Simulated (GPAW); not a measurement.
Planning a run of GPAW 26.7.0 on AlAs (F-43m). The input:

```python
import json
import numpy as np
from gpaw.mpi import world
from gpaw.response.g0w0 import G0W0

gw = G0W0('full.gpw',
    filename='gw',
    kpts=[0, 12],
    bands=(2, 6),
    ecut=105,
    nbands=110,
    integrate_gamma='WS',
    ppa=True,
    xc='rALDA',
    fxc_mode='GWG')
gw.calculate()
res = {mode: {k: v for k, v in r.items() if k != 'sigma_eskwn'}
       for mode, r in gw.all_results.items()}

if world.rank == 0:
    with open('result.json', 'w') as f:
        json.dump(res, f, default=lambda x: x.tolist())
```

```sh
mpirun -n 8 gpaw python run.py
```

The stored states that it reads are on a 6×6×6 mesh. It takes space group F-43m (No. 216, cubic). The conventional cell has a = 5.661 Å, b = 5.661 Å, c = 5.661 Å, α = 90.00°, β = 90.00°, γ = 90.00°. Nearest to Al lie 4 As at 2.45 Å. As has 4 Al at 2.45 Å nearest. Farther neighbours are not listed.

Question: Estimate wall time and host memory on 8 MPI ranks of Intel Xeon 6975P-C (Granite Rapids), shared host.

It took 99 s; on shared hardware allow 50 s to 3.3 min. Peak host memory was 3.5 GiB.

The screening grows as filled bands × empty bands × pairs of k points, times the square of the screening basis for the matrix.

[Paths, hosts, dates, memory and timing lines, banners, echoed tables and standing remarks are left out of the program output.]

[Logs are printed without paths, hosts, clocks, repeated set-up lines and the standing remarks that a program may print on its own settings, such as how far it seeks lower states.]

[Runs of the session that timed out or met a known fault of the program may be left out.]

[Hosts, paths, dates, database ids (printed as entryN), source tags and the programs' standing remarks are cut or masked in the printed files.]
